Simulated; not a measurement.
# Charge state −1 of Sn_Zn in ZnO (P6_3mc), part 2 of 2

Wanted: the geometry of Sn_Zn at charge −1 in ZnO (P6_3mc), and the states that it brings. We take a cell of 72 host atoms with 1 Zn taken out and 1 Sn put in.

Plane-wave PAW DFT, r2SCAN; relaxation and single points of a defect supercell at fixed charge in a uniform background.

So far: Set-up; Geometry, r2SCAN.

## (3) Single point

Level of this step: plane-wave PAW DFT, r2SCAN; single point of a charged defect supercell on the structure relaxed with r2SCAN; PAW set soft_1.

Defect states can disperse in a cell of this size, so the energy is taken again at a 2×2×2 shifted mesh, on the relaxed structure. This run also reports how far each state near the gap is spread, and the spin density at the nuclei.

The sampling is now a 2×2×2 shifted mesh.

qm1_M1.point/input.yaml

```yaml
crystal:
  checkpoint: "../qm1_M1.relax.run"
  host: checkpoint
total_charge: -1
basis:
  ecutwfc: 500
  xc_grid: 2
hamiltonian:
  xc: r2scan
  pseudopotentials: { kind: paw, paw: { folder: soft_1 } }
kpoints:
  mp_grid: { grid: [2, 2, 2], shift: [0.5, 0.5, 0.5] }
magnetization:
  spin_polarized: true
  initial_magnetization: 1
  spin_locking: { lock_magnetization: hard }
scf:
  occupations: { method: fermi_dirac, width: 0.01 }
  max_iter: 100
output:
  forces: true
  eigenvalues: true
  charged_corrections:
    epsilon: [5.3, 5.3, 5.34]
    static_epsilon: [10.07, 10.07, 10.93]
    defect_position: [0.444444, 0.555556, 0.500209]
  eigenstates: { localisation: true }
  populations: true
  efg: {}
checkpoint:
  read: "../qm1_M1.relax.run"
  write: "../qm1_M1.point.run"
  compress: false
  write_wavefunctions: false
  write_every: 100000
```

The run is started by

```sh
dft run input.yaml --threads 4 --pin off --max-ram 15073MiB --backend cpu --events-out ev --progress --plain --runs-dir out
```

Numbers of over 12 decimals in the logs are rounded to 6 here.

Output:

```text
[...]
crystal.checkpoint: the structure is that of <dir>, a `relax` run, at its step 11: its result, under r2scan at a charge of -1 e; 72 atoms read, 0 with a starting moment; crystal.structure_sha256 for this input is
Sn: output.efg is read without spin–orbit coupling, which moves field gradients at and beside such atoms by some per cent and up to a factor of two; PAW files take it under magnetization.noncollinear and magnetization.spin_orbit
[...]
Crystal: 72 atoms, lattice volume = 850.248 Å³
Basis set: ecut = 500 eV, 21561 PW (Γ), exchange–correlation on 144×144×160 points (8 copies of the dense FFT grid, shifted against one another)
Bands: 398, of which v1, the nominal top of the filled ones, is band 326 counted from 1 (325 counted from 0)
Symmetry: 1 space group operations
[...]
k-points: 4 of 8 (time reversal used)
[...]
Stability of the state it starts from, as read at its close in the collinear treatment: not read, because the mixer in use, unlike msr1, does not test its closes by its own steps (another_mixer); its run was given moments
Starting moments: Σ|m| = 1 μB on 72 of 72 sites; this step starts from the density that it was given
[...]
SCF iter  12: F=-142918.931595 eV  HF=-142918.931595 eV  |F-HF|=1.34e-9  |Δ(HF+E_count)|=   9.78e-9  Δρ=6.33e-7 (↑6.33e-7 ↓6.33e-7)  dr2=8.84e-9  dr2_τ=5.53e-11  dr2_m=8.38e-11  M=1.000 μB ∫|m|=1.042 μB  ethr=3.24e-12  ⟨swp⟩=3.0  Hψ=8424  notcnv=0
SCF 1 converged in 12 iterations: F = -142918.931595 eV  dr2 = 8.84e-9
[...]
this state was not tested for a lower state beside it, because the mixer in use, unlike msr1, does not test its closes by its own steps (another_mixer; see scf.mixing.algorithm and scf.lower_state_search)
SCF converged after 12 iterations
Magnetization: 1.0000 μB (326.0000 up, 325.0000 down)
Absolute magnetization: 1.0538 μB (∫|ρ↑−ρ↓|, with the PAW one-centre terms)
[...]
Per-site moments (μB) at R_I (Å): [(0.00204465, 0.808059), (0.00160221, 0.799687), (0.00889737, 0.810145), [... 69 left out ...]
Free energy (F): -142918.931595 eV
[...]
Internal energy: -142918.931595 eV  (E = F + TS)
E sigma→0 (E₀):  -142918.931595 eV
Fermi energy:    9.650890 (↑ 10.140253, ↓ 8.821694) eV
[...]
--- Forces (eV/Å), atoms counted from 1 ---
  atom   1  Zn     0.01489400    -0.00195428    -0.02593701
  atom   2  Zn     0.02363580     0.00760713     0.00003813
  [... 3 atoms left out ...]
  atom   6  Zn     0.00229452    -0.03366122    -0.00190436
  [... 4 atoms left out ...]
  atom  11  O      0.06791329    -0.02243539     0.05723293
  [... 2 atoms left out ...]
  atom  14  Zn    -0.02089559     0.02388231     0.01712671
  [... 20 atoms left out ...]
  atom  35  O     -0.08231196     0.03044569     0.05514479
  [... 2 atoms left out ...]
  atom  38  Sn    -0.02303377     0.01503173    -0.08043774
  [... 1 atom left out ...]
  atom  40  O      0.01679162     0.02326106    -0.03811263
  [... 2 atoms left out ...]
  atom  43  O      0.03871763    -0.04573128     0.09002208
  [... 2 atoms left out ...]
  atom  46  Zn    -0.02509180     0.01066667    -0.00226915
  [... 15 atoms left out ...]
  atom  62  Zn     0.03999509    -0.01926616     0.00551138
  [... 7 atoms left out ...]
  atom  70  Zn     0.02310441     0.00917103    -0.02946676
  [... 2 atoms left out ...]
  max |Σ_I F_I| component: 2.71e-2 eV/Å
--- PAW observables at the nuclei: V_zz in 10²¹ V/m², potentials from the cell's mean, atoms counted from 1 ---
  [... 10 lines on atoms farther from the defect left out ...]
  atom   6  Zn V_zz =    +1.148165   η = 0.8403   by run symmetry: allowed
            electrostatic potential = -3945.822522 V   contact ρ = 169866.633439 e/Å³   contact ρ_s (e/Å³): all electrons +0.834395, valence +0.838235
  [... 8 lines on atoms farther from the defect left out ...]
  atom  11  O  V_zz =    -0.560665   η = 0.9319   by run symmetry: allowed
[...]
atom  14  Zn V_zz =    -1.201070   η = 0.9742   by run symmetry: allowed
[...]
atom  35  O  V_zz =    -0.601602   η = 0.7655   by run symmetry: allowed
[...]
atom  38  Sn V_zz =    -6.415829   η = 0.0807   by run symmetry: allowed
[...]
atom  40  O  V_zz =    -5.768465   η = 0.0518   by run symmetry: allowed
[...]
atom  43  O  V_zz =    -0.559204   η = 0.8970   by run symmetry: allowed
[...]
atom  46  Zn V_zz =    +1.204557   η = 0.9455   by run symmetry: allowed
[...]
atom  62  Zn V_zz =    +1.231335   η = 0.9235   by run symmetry: allowed
[...]
atom  70  Zn V_zz =    +1.205261   η = 0.7500   by run symmetry: allowed
[...]
F Makov-Payne    = n/a  (the rows are of the electrons' constant alone; dft place-levels tells what screens the charge)
[...]
--- Band table (eV; the first three rows and the last of 8) ---
[...]
[... further k-points left out ...]
--- Löwdin populations: 72 sites ---
  site symbol       q [e]    m [muB]
     0     Zn     10.5360     0.0175
     1     Zn     10.5340     0.0160
  [... 3 atoms left out ...]
     5     Zn     10.5432     0.0168
  [... 4 atoms left out ...]
    10      O      7.1513     0.0187
  [... 2 atoms left out ...]
    13     Zn     10.5359     0.0108
  [... 20 atoms left out ...]
    34      O      7.1532     0.0205
  [... 2 atoms left out ...]
    37     Sn     13.2465     0.0748
  [... 1 atom left out ...]
    39      O      7.2569     0.0319
  [... 2 atoms left out ...]
    42      O      7.1512     0.0189
  [... 2 atoms left out ...]
    45     Zn     10.5357     0.0107
  [... 15 atoms left out ...]
    61     Zn     10.5346     0.0103
  [... 7 atoms left out ...]
    69     Zn     10.5427     0.0167
  [... 2 atoms left out ...]
  spilling = 0.009102 (of n_electrons = 651.000000)
```

It took 9.1 min on 4 threads of Arm Neoverse V1, shared host; peak memory 8.3 GiB.

Under r2SCAN at a 2×2×2 shifted mesh the largest force component on this structure is 0.09 eV/Å.

From eigenstates.tsv, first k-point; energies on the run's zero. The participation number counts the atoms that a state is spread over, of 72; bands count from 0.

| spin | band | energy (eV) | occupation | participation | largest share on | share |
| --- | --- | --- | --- | --- | --- | --- |
| down | 319 | 6.708 | 1.00 | 52.6 | O44 | 0.04 |
| down | 320 | 6.764 | 1.00 | 51.7 | O39 | 0.04 |
| down | 321 | 6.787 | 1.00 | 43.5 | O39 | 0.05 |
| down | 322 | 6.868 | 1.00 | 53.1 | O15 | 0.06 |
| down | 323 | 6.992 | 1.00 | 42.4 | O39 | 0.06 |
| down | 324 | 8.152 | 1.00 | 8.0 | Sn38 | 0.24 |
| down | 325 | 9.860 | 0.00 | 65.7 | Sn38 | 0.03 |
| down | 326 | 10.510 | 0.00 | 55.3 | Sn38 | 0.04 |
| down | 327 | 10.731 | 0.00 | 57.3 | Sn38 | 0.04 |
| down | 328 | 11.136 | 0.00 | 57.3 | Zn66 | 0.03 |
| down | 329 | 11.409 | 0.00 | 48.3 | Sn38 | 0.07 |
| up | 320 | 6.747 | 1.00 | 51.8 | O39 | 0.04 |
| up | 321 | 6.769 | 1.00 | 43.5 | O39 | 0.05 |
| up | 322 | 6.851 | 1.00 | 53.5 | O15 | 0.05 |
| up | 323 | 6.977 | 1.00 | 42.5 | O39 | 0.06 |
| up | 324 | 8.062 | 1.00 | 8.0 | Sn38 | 0.24 |
| up | 325 | 9.810 | 1.00 | 65.6 | Sn38 | 0.03 |
| up | 326 | 10.471 | 0.00 | 55.4 | Sn38 | 0.04 |
| up | 327 | 10.689 | 0.00 | 57.1 | Sn38 | 0.05 |
| up | 328 | 11.093 | 0.00 | 57.3 | Zn66 | 0.03 |
| up | 329 | 11.369 | 0.00 | 47.9 | Sn38 | 0.07 |
| up | 330 | 11.498 | 0.00 | 35.3 | Sn38 | 0.11 |

Löwdin populations of the atoms near the centre, and their excess over far atoms of the same element, which can also hold differences between inequivalent host sites (the log counts sites from 0):

| atom | distance from the centre (Å) | electrons | excess |
| --- | --- | --- | --- |
| Sn38 | 0.17 | 13.246 | - |
| O11 | 2.05 | 7.151 | -0.175 |
| O43 | 2.05 | 7.151 | -0.175 |
| O35 | 2.08 | 7.153 | -0.173 |
| O40 | 2.80 | 7.257 | -0.069 |
| Zn70 | 3.24 | 10.543 | 0.007 |
| Zn6 | 3.24 | 10.543 | 0.007 |
| Zn46 | 3.24 | 10.536 | 0.000 |

The atoms' spheres hold 0.45 of the 1 μB, none over 0.04 μB.

Isotropic hyperfine couplings from the contact spin densities (Fermi contact term with core polarisation, no dipolar part), the largest:

| atom | isotope | distance from the centre (Å) | contact spin density (e/Å³) | A (MHz) |
| --- | --- | --- | --- | --- |
| Sn38 | 119Sn | 0.17 | 6.25 | -1551.5 |
| O24 | 17O | 5.94 | 0.567 | -50.9 |
| O51 | 17O | 4.98 | 0.544 | -48.9 |
| O72 | 17O | 3.77 | 0.531 | -47.7 |
| O8 | 17O | 3.77 | 0.527 | -47.3 |
| O52 | 17O | 6.47 | 0.519 | -46.6 |
| O20 | 17O | 6.47 | 0.518 | -46.5 |
| O71 | 17O | 5.90 | 0.516 | -46.4 |
| O7 | 17O | 5.90 | 0.514 | -46.2 |
| O56 | 17O | 5.94 | 0.508 | -45.6 |

From the caveats of place-levels on the r2SCAN run of this state at a 2×2×2 shifted mesh, each cut to its opening words:

- charge −1 (1 μB): it parts from the run at its places by a charge that spreads by about 3.2 Å along one vector (1.5 Å or more is wide), by its potential at epsilon [5.3, 5.3, [...]
- charge −1 (1 μB): a band-filling correction moves a carrier to the host's band edge, which changes its energy by -1.358 eV
- charge −1 (1 μB): its displacements don't fall off away from the defect: farther atoms stand 0.046 Å off the host's places
- charge −1 (1 μB): its moments are held at its close (magnetization.spin_locking), by a field of 0.160 eV a Bohr magneton, and its energy and levels are of the state that this [...]
- charge −1 (1 μB): flagged: stability check not made

## (4) What came out

```
charge                                                                 : −1
total moment                                                           : 1.00 μB, locked in the input
energy gained in the first finished relaxation of this state as set up : 2.11 eV, from the randomly displaced start
largest displacement from the ideal sites                              : 0.82 Å
neighbours of Sn38                                                     : O 2.13, O 2.13, O 2.13, O 2.63, Zn 3.19, Zn 3.21, Zn 3.23, Zn 3.23, Zn 3.24, Zn 3.24, Zn 3.25, Zn 3.26, Zn 3.27 Å
move of Sn38 off its site                                              : 0.17 Å
states at the filling edge                                             : highest filled above lowest empty
```

**Reading.** At charge −1 the cell relaxes by 2.11 eV from its start (a figure that depends in part on that start) in its first finished relaxation; after the last one (r2SCAN) atoms stand up to 0.82 Å from the ideal sites. place-levels (r2SCAN) holds charge −1 at 1 μB, and puts (0/−1) at 1.27 eV (with band filling) (no change of the lowest state) above the valence top, with a gap of 1.23 eV. The energy fell by 2.113 eV from the randomly displaced start; against the sites as typed, O40 ends farthest off, by 0.82 Å, once the mean shift is taken out. Against a neutral run at the same places, place-levels reads the difference in charge as wide (3.18 Å where it is widest against the cell, wide from 1.46 Å); the carrier so read can be that of either run. Under r2SCAN at a 2×2×2 shifted mesh, the highest filled level lies above the lowest empty one, over k-points or spin channels, under a smearing of 0.01 eV. Under r2SCAN at a 2×2×2 shifted mesh, the place-levels run that reads this state adds a band-filling term of -1.36 eV, which it does where it finds carriers beyond a band edge of the host. Under r2SCAN the spin or a carrier reads as spread out; as far as it is, those hyperfine couplings shrink as the cell grows and aren't those of a centre alone. What this leaves open: r2SCAN makes the gap too small and tends to spread out bound carriers; spin–orbit coupling, which can matter with heavy atoms, is left out.

[Logs are printed without paths, hosts, clocks, repeated set-up lines and the standing remarks that a program may print on its own settings, such as how far it seeks lower states.]

[Hosts, paths, dates, database ids (printed as entryN), source tags and the programs' standing remarks are cut or masked in the printed files.]

[A defect's name tells the site on which it was built; relaxed atoms can leave that site.]

[For some hosts the program warned that the k-mesh of the response run may be too coarse for force constants and the static dielectric constant; such warnings are not shown here.]
